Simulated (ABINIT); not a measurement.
**BeSe (F-43m): G0W0 in ABINIT against the wavefunction cutoff in GW**

Wanted: the cheapest wavefunction cutoff in GW that holds the gap of BeSe (F-43m).

Program: ABINIT 10.8.3. Level of theory: PBE and many-body steps on it, plane waves. Results are calculated unless marked as measured.

Report form: the programs' logs are mostly left out.

The database entry behind the starting cell differs from later determinations by our own check (about 1.3 % short), so it need not match the best structure at ambient conditions.

## (1) Starting point

It takes space group F-43m (No. 216, cubic). Conventional cell: a = 5.070 Å, b = 5.070 Å, c = 5.070 Å, α = 90.00°, β = 90.00°, γ = 90.00°. Nearest to Be lie 4 Se at 2.20 Å. Nearest to Se lie 4 Be at 2.20 Å. Farther neighbours and most contacts between anions are not listed.

The cell and positions come from the Crystallography Open Database and are kept as given unless a step says otherwise.

## (2) Screening, 4×4×4 mesh, 28 bands, screening to 106.1 eV

This step: ABINIT 10.8.3; RPA screening on PBE, plane waves, norm-conserving pseudopotentials.

The RPA dielectric matrix is built and inverted for each q.

Contents of run.abi:

```
acell 3*1.0 Angstrom
rprim 
  -0.000000000000 2.535000000000 2.535000000000
  2.535000000000 0.000000000000 2.535000000000
  2.535000000000 2.535000000000 -0.000000000000
ntypat 2
znucl 4 34
natom 2
typat 1 2
xred 
  0.000000000000 0.000000000000 0.000000000000
  0.250000000000 0.250000000000 0.250000000000
pp_dirpath "pseudos"
pseudos "Be.upf, Se.upf"
ecut 39
ngkpt 4 4 4
nshiftk 1
shiftk 0 0 0
kptopt 1
chksymbreak 0
istwfk *1
occopt 1
irdwfk 1
optdriver 3
nband 28
ecuteps 3.9
inclvkb 2
awtr 1
symchi 1
ecutwfn 11.7
indata_prefix "in"
outdata_prefix "out"
tmpdata_prefix "tmp"
```

The run is started by

```bash
> OMP_NUM_THREADS=1 mpirun -n 4 abinit run.abi > log
```

Elapsed: 3.2 s, on 4 MPI ranks of Arm Neoverse N1, shared host; peak memory 0.25 GiB.

Numbers from this step:

| Item | Value |
| --- | --- |
| ε∞ with local fields, on this mesh, along the program's q direction | 6.974 |
| the same without local fields | 7.981 |
| plasma frequency | 27.81 eV |
| plane waves in the screening matrix | 65 |

Local fields lower ε∞ by 13 %. On a Γ-centred mesh this coarse the value itself is usually too large, while a short band sum pulls it down.

## (3) 11.7 Ha

This step: G0W0 on PBE, plane waves, norm-conserving pseudopotentials.

run.abi: that of step 2 with these lines changed.

```diff
@@ -23,8 +23,17 @@
 irdwfk 1
-optdriver 3
+optdriver 4
 nband 28
+gwcalctyp 0
+ecutsigx 11.7
+symsigma 1
+nkptgw 2
+kptgw 
+  0.0000000000 0.0000000000 0.0000000000
+  0.5000000000 0.5000000000 0.0000000000
+bdgw 
+  8 14
+  9 12
 ecuteps 3.9
-inclvkb 2
-awtr 1
-symchi 1
+irdscr 1
+ppmodel 1
 ecutwfn 11.7
```

Elapsed: 2.8 s, on 4 MPI ranks; peak memory 0.08 GiB.

Numbers from this step:

```
G0W0 gap on the points computed              : 4.046 eV
starting gap on the mesh                     : 2.536 eV
k of the valence top                         : 0, 0, 0
k of the conduction bottom                   : 0.5, 0.5, 0
Z at the valence top                         : 0.817
Z at the conduction bottom                   : 0.833
least direct G0W0 gap on the computed points : 6.463 eV
```

## (4) Screening, 4×4×4 mesh, 28 bands, screening to 106.1 eV

This step: RPA screening on PBE, plane waves, norm-conserving pseudopotentials.

run.abi: that of step 3 with these lines changed.

```diff
@@ -23,18 +23,9 @@
 irdwfk 1
-optdriver 4
+optdriver 3
 nband 28
-gwcalctyp 0
-ecutsigx 11.7
-symsigma 1
-nkptgw 2
-kptgw 
-  0.0000000000 0.0000000000 0.0000000000
-  0.5000000000 0.5000000000 0.0000000000
-bdgw 
-  8 14
-  9 12
 ecuteps 3.9
-irdscr 1
-ppmodel 1
-ecutwfn 11.7
+inclvkb 2
+awtr 1
+symchi 1
+ecutwfn 19.5
 indata_prefix "in"
```

It took 4 s on 4 MPI ranks; peak memory 0.3 GiB; 16 s of CPU time.

Numbers from this step:

```yaml
eps_infinity_with_local_fields_on_this_mesh_along_the_program_s_q_direction: 7.057
the_same_without_local_fields: 8.085
plasma_frequency: 28.98 eV
plane_waves_in_the_screening_matrix: 65
```

## (5) 19.5 Ha

The self-energy is evaluated for the states that the input lists, and the levels follow from it, in one-shot runs by the linearised quasiparticle equation.

This step: G0W0 on PBE, plane waves, norm-conserving pseudopotentials.

run.abi: that of step 4 with these lines changed.

```diff
@@ -23,8 +23,17 @@
 irdwfk 1
-optdriver 3
+optdriver 4
 nband 28
+gwcalctyp 0
+ecutsigx 19.5
+symsigma 1
+nkptgw 2
+kptgw 
+  0.0000000000 0.0000000000 0.0000000000
+  0.5000000000 0.5000000000 0.0000000000
+bdgw 
+  8 14
+  9 12
 ecuteps 3.9
-inclvkb 2
-awtr 1
-symchi 1
+irdscr 1
+ppmodel 1
 ecutwfn 19.5
```

Wall time 3 s (4 MPI ranks); peak memory 0.08 GiB.

This step gave:

- G0W0 gap on the points computed: 4.221 eV
- starting gap on the mesh: 2.536 eV
- k of the valence top: 0, 0, 0
- k of the conduction bottom: 0.5, 0.5, 0
- Z at the valence top: 0.816
- Z at the conduction bottom: 0.832
- least direct G0W0 gap on the computed points: 6.425 eV

The gap on the mesh goes from 2.54 eV to 4.22 eV, a correction of +1.68 eV.

## (6) Screening, 4×4×4 mesh, 28 bands, screening to 106.1 eV

This step: RPA screening on PBE, plane waves, norm-conserving pseudopotentials.

run.abi: that of step 5 with these lines changed.

```diff
@@ -23,18 +23,9 @@
 irdwfk 1
-optdriver 4
+optdriver 3
 nband 28
-gwcalctyp 0
-ecutsigx 19.5
-symsigma 1
-nkptgw 2
-kptgw 
-  0.0000000000 0.0000000000 0.0000000000
-  0.5000000000 0.5000000000 0.0000000000
-bdgw 
-  8 14
-  9 12
 ecuteps 3.9
-irdscr 1
-ppmodel 1
-ecutwfn 19.5
+inclvkb 2
+awtr 1
+symchi 1
+ecutwfn 29.2
 indata_prefix "in"
```

Elapsed: 6.2 s, on 4 MPI ranks; peak memory 0.37 GiB.

Numbers from this step:

| Property | Result |
| --- | --- |
| ε∞ with local fields, on this mesh, along the program's q direction | 6.923 |
| the same without local fields | 7.911 |
| plasma frequency | 29.09 eV |
| plane waves in the screening matrix | 65 |

## (7) 29.2 Ha

This step: G0W0 on PBE, plane waves, norm-conserving pseudopotentials.

run.abi: that of step 6 with these lines changed.

```diff
@@ -23,8 +23,17 @@
 irdwfk 1
-optdriver 3
+optdriver 4
 nband 28
+gwcalctyp 0
+ecutsigx 29.2
+symsigma 1
+nkptgw 2
+kptgw 
+  0.0000000000 0.0000000000 0.0000000000
+  0.5000000000 0.5000000000 0.0000000000
+bdgw 
+  8 14
+  9 12
 ecuteps 3.9
-inclvkb 2
-awtr 1
-symchi 1
+irdscr 1
+ppmodel 1
 ecutwfn 29.2
```

The job ended after 3.5 s (4 MPI ranks; peak memory 0.41 GiB; 14 s of CPU time).

Numbers from this step:

```
G0W0 gap on the points computed              : 4.221 eV
starting gap on the mesh                     : 2.536 eV
k of the valence top                         : 0, 0, 0
k of the conduction bottom                   : 0.5, 0.5, 0
least direct G0W0 gap on the computed points : 6.427 eV
```

Against the run before, the gap moves by +0.000 eV.

## (8) Screening, 4×4×4 mesh, 28 bands, screening to 106.1 eV

This step: RPA screening on PBE, plane waves, norm-conserving pseudopotentials.

run.abi: that of step 7 with these lines changed.

```diff
@@ -23,18 +23,8 @@
 irdwfk 1
-optdriver 4
+optdriver 3
 nband 28
-gwcalctyp 0
-ecutsigx 29.2
-symsigma 1
-nkptgw 2
-kptgw 
-  0.0000000000 0.0000000000 0.0000000000
-  0.5000000000 0.5000000000 0.0000000000
-bdgw 
-  8 14
-  9 12
 ecuteps 3.9
-irdscr 1
-ppmodel 1
-ecutwfn 29.2
+inclvkb 2
+awtr 1
+symchi 1
 indata_prefix "in"
```

Elapsed: 6.8 s, on 4 MPI ranks; peak memory 0.41 GiB; 27 s of CPU time.

This step gave:

```yaml
eps_infinity_with_local_fields_on_this_mesh_along_the_program_s_q_direction: 6.91
the_same_without_local_fields: 7.894
plasma_frequency: 29.09 eV
plane_waves_in_the_screening_matrix: 65
```

## (9) 39 Ha

This step: G0W0 on PBE, plane waves, norm-conserving pseudopotentials.

run.abi: that of step 8 with these lines changed.

```diff
@@ -23,8 +23,17 @@
 irdwfk 1
-optdriver 3
+optdriver 4
 nband 28
+gwcalctyp 0
+ecutsigx 39
+symsigma 1
+nkptgw 2
+kptgw 
+  0.0000000000 0.0000000000 0.0000000000
+  0.5000000000 0.5000000000 0.0000000000
+bdgw 
+  8 14
+  9 12
 ecuteps 3.9
-inclvkb 2
-awtr 1
-symchi 1
+irdscr 1
+ppmodel 1
 indata_prefix "in"
```

Wall time 3.9 s (4 MPI ranks); peak memory 0.51 GiB.

This step gave:

```
G0W0 gap on the points computed              : 4.215 eV
starting gap on the mesh                     : 2.536 eV
k of the valence top                         : 0, 0, 0
k of the conduction bottom                   : 0.5, 0.5, 0
least direct G0W0 gap on the computed points : 6.429 eV
```

Against the run before, the gap moves by −0.006 eV.

## (10) Side by side

Times are wall times on 4 MPI ranks of Arm Neoverse N1, shared host, good to a factor of about two. A run's time includes the screening step that it read.

```
    run   mesh  bands  screening cutoff (eV)  DFT gap (eV)  gap on the mesh (eV)  direct (eV)  ε∞ used   time
11.7 Ha  4×4×4     28                  106.1         2.536                 4.046        6.463     6.97  6.1 s
19.5 Ha  4×4×4     28                  106.1         2.536                 4.221        6.425     7.06    7 s
29.2 Ha  4×4×4     28                  106.1         2.536                 4.221        6.427     6.92  9.7 s
  39 Ha  4×4×4     28                  106.1         2.536                 4.215        6.429     6.91   11 s
```

## (11) Outcome

```yaml
11p7_ha: 4.046 eV
19p5_ha: 4.221 eV
29p2_ha: 4.221 eV
39_ha: 4.215 eV
known_limits: not at the basis limit; exchange with frozen shells missing; no spin-orbit coupling; coarse k mesh
```

**Reading.** The setting moved: wavefunction cutoff in GW. From 11.7 Ha to 39 Ha the gap moves by +0.17 eV. It holds to 0.03 eV from 19.5 Ha on. Bands and screening cutoff are coupled, so a series along one setting does not show full convergence. The exchange cutoff follows the wavefunction cutoff here. Bands and cutoff are finite, so the gap is not at the basis limit. The miss can reach some tenths of an eV and take either sign; the mesh is an error of its own. In the G0W0 runs levels were corrected at 2 k points alone, so a gap called «on the mesh» is the least over those, and an edge elsewhere would be missed. The 4×4×4 mesh is coarse for this cell, which bears on the long-range parts of exchange and screening. The norm-conserving file of at least one element keeps a d shell over frozen s and p shells of the same row. Exchange with those shells is missing from the self-energy, an error of 0.3 to 0.9 eV in cases checked, whose sign depends on which edge lies on those atoms. The many-body steps are scalar-relativistic: spin-orbit coupling is not in them.

[Paths, hosts, dates, memory and timing lines, banners, echoed tables and standing remarks are left out of the program output.]

[Logs are printed without paths, hosts, clocks, repeated set-up lines and the standing remarks that a program may print on its own settings, such as how far it seeks lower states.]

[Runs of the session that timed out or met a known fault of the program may be left out.]

[Hosts, paths, dates, database ids (printed as entryN), source tags and the programs' standing remarks are cut or masked in the printed files.]

[G0W0 gaps are taken among the corrected bands and points alone; a level outside them can change the order at an edge.]

[Where the unnamed code stands beside ABINIT at settings called matched, ABINIT's density can come from a denser mesh and the files from another edition; pairs whose starting gaps differed by over 0.03 eV were left out, so agreement reads better than it is.]
